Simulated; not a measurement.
## CoSi2 (Fm-3m): modes against biaxial strain in the (001) plane

Aim: how do the optical modes of CoSi2 (Fm-3m) shift and split under this strain?

Calculated with an electronic-structure code; DFT PBEsol, scalar-relativistic, plane waves, PAW; PAW set soft_1.

This is a report of a sequence of runs, with most program output left out.

The database entry behind the starting cell differs from later determinations by our own check (0.1 to 0.3 % short, probably kX units), so it need not match the best structure at ambient conditions.

**1. The structure**

The structure is cubic, space group Fm-3m (No. 225). Conventional cell: a = 5.356 Å, b = 5.356 Å, c = 5.356 Å, α = 90.00°, β = 90.00°, γ = 90.00°. Si has 4 Co at 2.32 Å nearest. Nearest to Co lie 8 Si at 2.32 Å. Farther neighbours are not listed.

**2. Relaxation**

The cell and atoms are relaxed, since residual forces and stress would shift the frequencies.

File input.yaml:

```yaml
crystal:
  lattice:
    - [0.0, 2.678, 2.678]
    - [2.678, 0.0, 2.678]
    - [2.678, 2.678, 0.0]
  atoms:
    - { symbol: Si, position: [0.25, 0.25, 0.25] }
    - { symbol: Si, position: [0.75, 0.75, 0.75] }
    - { symbol: Co, position: [0.0, 0.0, 0.0] }
kpoints:
  mp_grid: { grid: [14, 14, 14] }
hamiltonian:
  xc: pbesol
  pseudopotentials: { kind: paw, paw: { folder: soft_1 }, xc_functional: pbe }
scf:
  occupations: { method: gaussian, width: 0.1 }
output:
  forces: true
  stress: true
  eigenvalues: true
  write_density: true
  write_potential: true
  elf: true
  volumetric_format: npy
relax:
  adjacent_minimum: "off"
  f_tol: 0.005
  max_steps: 80
  cell: { stress_tol: 0.05 }
```

On the command line:

```
$ dft run input.yaml --threads 4 --pin off --max-ram 10240MiB --backend cpu --events-out ev --progress --plain --runs-dir out
```

Elapsed: 24 s, on 4 threads of Intel Xeon at 2.50GHz (Skylake/Cascade Lake), shared host; peak memory 0.42 GiB; 47 s of CPU time.

This run has no spin polarisation, although Co can carry a moment.

Step by step:

| step | energy less that of the first step (eV) | largest force component (eV/Å) | pressure (GPa) | volume (Å³) |
| --- | --- | --- | --- | --- |
| 1 | 0.0000 | 0.0000 | -4.47 | 38.41 |
| 2 | -0.0111 | 0.0000 | -1.88 | 37.86 |
| 3 | -0.0134 | 0.0000 | 0.08 | 37.47 |
| 4 | -0.0134 | 0.0000 | 0.00 | 37.49 |
| 5* | -0.0131 | 0.0000 | 0.00 | 37.49 |

Relaxation steps marked * repeat the geometry before them on a plane-wave basis chosen anew for their cell, so energy and pressure can jump there.

Forces are held to the 48 operations that the run works with; a distortion that breaks them can't arise in this run.

| conventional cell, symmetrised | before | after | change |
| --- | --- | --- | --- |
| a (Å) | 5.356 | 5.313 | -0.8 % |
| b (Å) | 5.356 | 5.313 | -0.8 % |
| c (Å) | 5.356 | 5.313 | -0.8 % |
| volume (Å³/atom) | 12.80 | 12.50 | -2.4 % |

The relaxed structure:

```
Si Co
1.0
     0.00000    2.65641    2.65641
     2.65641    0.00000    2.65641
     2.65641    2.65641    0.00000
Si Co
2 1
Direct
  0.25000 0.25000 0.25000
  0.75000 0.75000 0.75000
  0.00000 0.00000 0.00000
```

This step gave:

```yaml
pressure: 0.002920 GPa
volume_per_atom: 12.50 Å³
gap_on_the_k_mesh: 0 eV
```

ELF in the ac plane of a cell with a along [110], b along [-110] and c along [001] of the cube at fractional y = 0.000, with atoms of Si and Co within 0.2 Å of it. It is the smooth field of the valence electrons, not physical close to the nuclei.

Ten even steps from '0' (0.02) to '9' (0.69), each cell a mean:
```
853699963586348998447
435997895343379879744
348965698433697558963
357645477534675545764
235545455322455545542
013578752100146886410
002589851000136996300
002589852000137996310
113567653111246776421
346544456433564444653
358755588534786556974
337975797333598669943
544899984455369999535
963589853698447997348
```
Columns run along a (7.5 Å), rows up along c (5.3 Å), edges of the conventional cell, whose origin can differ from the input's. Atoms in or near the plane, at fractional coordinates: Si at (0.25, 0.25), Si at (0.75, 0.25), Si at (0.25, 0.75), Si at (0.75, 0.75), Co at (0.00, 0.00), Co at (0.50, 0.00).

Valence density in the ac plane of a cell with a along [110], b along [-110] and c along [001] of the cube at fractional y = 0.000, with atoms of Si and Co within 0.2 Å of it. It is the smooth field of the valence electrons, not physical close to the nuclei.

Ten steps, logarithmic in the rise over the least value, from '0' (0 e/Å³) to '9' (38 e/Å³), each cell a mean:
```
962111112698411111148
431111111344211111124
111110111111111001111
001100011000111001110
000111110000001111000
000011100000001111000
000011100000000110000
000011100000001110000
000111100000001111000
000100010000011001100
111100011111111001111
221111111222111111112
642111112466311111136
973111113798411111259
```
Columns run along a (7.5 Å), rows up along c (5.3 Å), edges of the conventional cell, whose origin can differ from the input's. Atoms in or near the plane, at fractional coordinates: Si at (0.25, 0.25), Si at (0.75, 0.25), Si at (0.25, 0.75), Si at (0.75, 0.75), Co at (0.00, 0.00), Co at (0.50, 0.00).

Electrostatic potential energy in the ac plane of a cell with a along [110], b along [-110] and c along [001] of the cube at fractional y = 0.000, with atoms of Si and Co within 0.2 Å of it. With pseudopotentials it is smooth inside the atoms' cores, unlike the true potential.

Ten even steps from '0' (-32 eV) to '9' (16 eV), each cell a mean:
```
005888885000278888720
247743477423675336862
888424248888862332788
998337338999962662699
998522258999973223799
999865689999997557999
999988899999999889999
999988899999998888999
999743479999985336899
998424248999962332799
998337338999862662689
678522258756873223786
026865686200487557840
005888884000178888710
```
Columns run along a (7.5 Å; values clipped at the 3rd and 97th percentile), rows up along c (5.3 Å), edges of the conventional cell, whose origin can differ from the input's. Atoms in or near the plane, at fractional coordinates: Si at (0.25, 0.25), Si at (0.75, 0.25), Si at (0.25, 0.75), Si at (0.75, 0.75), Co at (0.00, 0.00), Co at (0.50, 0.00).

In this step the volume went from 12.80 to 12.50 Å³/atom.

**3. Tight relaxation**

Phonons need small forces and stress, so the relaxation is finished with tight tolerances on 16×16×16 k points.

File input.yaml:

```yaml
crystal:
  lattice:
    - [0.0, 2.656408274, 2.656408274]
    - [2.656408274, 0.0, 2.656408274]
    - [2.656408274, 2.656408274, 0.0]
  atoms:
    - { symbol: Si, position: [0.25, 0.25, 0.25] }
    - { symbol: Si, position: [0.75, 0.75, 0.75] }
    - { symbol: Co, position: [0.0, 0.0, 0.0] }
kpoints:
  mp_grid: { grid: [16, 16, 16] }
hamiltonian:
  xc: pbesol
  pseudopotentials: { kind: paw, paw: { folder: soft_1 }, xc_functional: pbe }
scf:
  occupations: { method: methfessel_paxton, width: 0.2 }
output:
  forces: true
  stress: true
  eigenvalues: true
relax:
  adjacent_minimum: "off"
  f_tol: 0.001
  max_steps: 60
  cell: { stress_tol: 0.01 }
```

It took 22 s on 4 threads; peak memory 0.43 GiB.

Little changed from the start: no atom moved by 0.005 Å and no cell edge by 0.1 %.

Numbers from this step:

```yaml
pressure: 9.37e-5 GPa
volume_per_atom: 12.49 Å³
```

The forces vanish by symmetry and the pressure is 0.000 GPa, within the tolerances set. The cell now holds 12.49 Å³/atom.

**4. Zone-centre response at rest**

The force constants come from the linear response of the density to a displacement.

The modes at rest are the reference of the series.

input.yaml, the sections that differ from step 3:

```yaml
crystal:
  lattice:
    - [0.0, 2.6562750239, 2.6562750239]
    - [2.6562750239, 0.0, 2.6562750239]
    - [2.6562750239, 2.6562750239, 0.0]
  atoms:
    - { symbol: Si, position: [0.25, 0.25, 0.25] }
    - { symbol: Si, position: [0.75, 0.75, 0.75] }
    - { symbol: Co, position: [0.0, 0.0, 0.0] }
output:
  eigenvalues: true
phonons:
  method: dfpt
# kpoints, hamiltonian, scf: as in step 3
# relax: removed
```

It took 59 s on 4 threads; peak memory 0.93 GiB; 2.2 min of CPU time.

Numbers from this step:

```yaml
sum_rule_residual_before_enforcement: 2.90e-5 eV/Å²
point_group: m-3m
highest_optical_mode_at_the_zone_centre_no_lo_to_term: 343.2 cm⁻¹
lowest_optical_zone_centre_mode: 342.1 cm⁻¹
```

Patterns of degenerate modes are one choice out of their space. The modes at Γ (shares of kinetic energy by element, %):

| mode | frequency (cm⁻¹) | symmetry | Si % | Co % |
| --- | --- | --- | --- | --- |
| 1 | 0.0 | acoustic | 49 | 51 |
| 2 | 0.0 | acoustic | 49 | 51 |
| 3 | 0.0 | acoustic | 49 | 51 |
| 4 | 342.1 | T2g | 100 | 0 |
| 5 | 342.1 | T2g | 100 | 0 |
| 6 | 342.1 | T2g | 100 | 0 |
| 7 | 343.2 | T1u | 51 | 49 |
| 8 | 343.2 | T1u | 51 | 49 |
| 9 | 343.2 | T1u | 51 | 49 |

Displacements in mode 6 (342.1 cm⁻¹), the largest set to 1:
```
Si1  1.00 -0.02  0.24
Si2 -1.00  0.02 -0.24
Co3  0.00  0.00  0.00
```

Displacements in mode 9 (343.2 cm⁻¹), the largest set to 1:
```
Si1 -1.00 -0.05  0.45
Si2 -1.00 -0.05  0.45
Co3  0.95  0.05 -0.43
```

Before it was imposed, the acoustic sum rule was missed by 2.9e-5 eV/Å². Small misses are needed for a sound result but don't prove that mesh and cutoff are converged. The lowest optical mode is real, 342 cm⁻¹.

**5. Relaxation of a member: biaxial strain of +4 % in the (001) plane**

The cell takes a biaxial strain of +4 % in the (001) plane. The strained lengths are held, while the rest of the cell and the atoms relax.

input.yaml, the sections that differ from step 4:

```yaml
crystal:
  lattice:
    - [0.0, 2.7625260247, 2.5712742758]
    - [2.7625260247, 0.0, 2.5712742758]
    - [2.7625260247, 2.7625260247, 0.0]
  atoms:
    - { symbol: Si, position: [0.25, 0.25, 0.25] }
    - { symbol: Si, position: [0.75, 0.75, 0.75] }
    - { symbol: Co, position: [0.0, 0.0, 0.0] }
  conventional_axes: [[-1, 1, 1], [1, -1, 1], [1, 1, -1]]
output:
  forces: true
  stress: true
  eigenvalues: true
relax:
  adjacent_minimum: "off"
  f_tol: 0.001
  max_steps: 60
  cell: { stress_tol: 0.01, fix: [a, b, gamma] }
# kpoints, hamiltonian, scf: as in step 4
# phonons: removed
```

The job ended after 49 s (4 threads; peak memory 0.55 GiB).

The steps of the relaxation:

| step | energy less that of the first step (eV) | largest force component (eV/Å) | pressure (GPa) | volume (Å³) |
| --- | --- | --- | --- | --- |
| 1 | 0.0000 | 0.0000 | -7.70 | 39.25 |
| 2 | -0.0023 | 0.0000 | -6.84 | 39.05 |
| 3 | -0.0029 | 0.0000 | -6.11 | 38.89 |
| 4 | -0.0029 | 0.0000 | -6.14 | 38.89 |
| 5* | -0.0028 | 0.0000 | -6.14 | 38.89 |

Relaxation steps marked * repeat the geometry before them on a plane-wave basis chosen anew for their cell, so energy and pressure can jump there.

The run keeps the 16 symmetry operations that it works with, so distortions that break them were not tested.

| conventional cell, symmetrised | before | after | change |
| --- | --- | --- | --- |
| a (Å) | 3.907 | 3.907 | -0.0 % |
| b (Å) | 3.907 | 3.907 | -0.0 % |
| c (Å) | 5.143 | 5.096 | -0.9 % |
| volume (Å³/atom) | 13.08 | 12.96 | -0.9 % |

Final coordinates:

```xyz
3
Lattice="0.0000 2.7625 2.5482 2.7625 0.0000 2.5482 2.7625 2.7625 0.0000" Properties=species:S:1:pos:R:3 pbc="T T T"
Si    1.3813    1.3813    1.2741
Si    4.1438    4.1438    3.8223
Co    0.0000    0.0000    0.0000
```

Numbers from this step:

```
pressure        : -6.138 GPa
volume per atom : 12.96 Å³
```

The forces vanish by symmetry.

The cell shrank by 0.9 % in volume.

**6. Modes of this member: biaxial strain of +4 % in the (001) plane**

The zone-centre modes follow for biaxial strain of +4 % in the (001) plane.

input.yaml, the sections that differ from step 5:

```yaml
crystal:
  lattice:
    - [0.0, 2.7625260247, 2.5482110037]
    - [2.7625260247, 0.0, 2.5482110037]
    - [2.7625260247, 2.7625260247, 0.0]
  atoms:
    - { symbol: Si, position: [0.25, 0.25, 0.25] }
    - { symbol: Si, position: [0.75, 0.75, 0.75] }
    - { symbol: Co, position: [0.0, 0.0, 0.0] }
output:
  eigenvalues: true
phonons:
  method: dfpt
# kpoints, hamiltonian, scf: as in step 5
# relax: removed
```

Run time: 2.4 min. Hardware: 4 threads; peak memory 1.4 GiB.

This step gave:

- sum-rule residual before enforcement: 2.93e-5 eV/Å²
- point group: 4/mmm
- highest optical mode at the zone centre (no LO-TO term): 390.3 cm⁻¹
- lowest optical zone-centre mode: 285.6 cm⁻¹

Patterns of degenerate modes are one choice out of their space. The modes at Γ (shares of kinetic energy by element, %):

| mode | frequency (cm⁻¹) | symmetry | Si % | Co % |
| --- | --- | --- | --- | --- |
| 1 | 0.0 | acoustic | 49 | 51 |
| 2 | 0.0 | acoustic | 49 | 51 |
| 3 | 0.0 | acoustic | 49 | 51 |
| 4 | 285.6 | Eg | 100 | 0 |
| 5 | 285.6 | Eg | 100 | 0 |
| 6 | 315.1 | Eu | 51 | 49 |
| 7 | 315.1 | Eu | 51 | 49 |
| 8 | 320.6 | A2u | 51 | 49 |
| 9 | 390.3 | B1g | 100 | 0 |

Displacements in mode 4 (285.6 cm⁻¹), the largest set to 1:
```
Si1  1.00  0.00  0.00
Si2 -1.00  0.00  0.00
Co3  0.00  0.00  0.00
```

Displacements in mode 9 (390.3 cm⁻¹), the largest set to 1:
```
Si1  0.00  0.00  1.00
Si2  0.00  0.00 -1.00
Co3  0.00  0.00  0.00
```

The lowest optical mode is real, 286 cm⁻¹, and the highest lies at 390.3 cm⁻¹.

For the highest optical mode at the zone centre (no LO-TO term), step 4 gave 343 cm⁻¹; this run, with strain 4 %, gives 390 cm⁻¹ (+14 %).

**7. Relaxation of a member: biaxial strain of -4 % in the (001) plane**

The cell takes a biaxial strain of -4 % in the (001) plane. The strained lengths are held, while the rest of the cell and the atoms relax.

input.yaml, the sections that differ from step 6:

```yaml
crystal:
  lattice:
    - [0.0, 2.550024023, 2.7648387292]
    - [2.550024023, 0.0, 2.7648387292]
    - [2.550024023, 2.550024023, 0.0]
  atoms:
    - { symbol: Si, position: [0.25, 0.25, 0.25] }
    - { symbol: Si, position: [0.75, 0.75, 0.75] }
    - { symbol: Co, position: [0.0, 0.0, 0.0] }
  conventional_axes: [[-1, 1, 1], [1, -1, 1], [1, 1, -1]]
output:
  forces: true
  stress: true
  eigenvalues: true
relax:
  adjacent_minimum: "off"
  f_tol: 0.001
  max_steps: 60
  cell: { stress_tol: 0.01, fix: [a, b, gamma] }
# kpoints, hamiltonian, scf: as in step 6
# phonons: removed
```

It took 55 s on 4 threads; peak memory 0.54 GiB; 2.1 min of CPU time.

(Part 1 of 2 ends here.)

[Logs are printed without paths, hosts, clocks, repeated set-up lines and the standing remarks that a program may print on its own settings, such as how far it seeks lower states.]

[Hosts, paths, dates, database ids (printed as entryN), source tags and the programs' standing remarks are cut or masked in the printed files.]
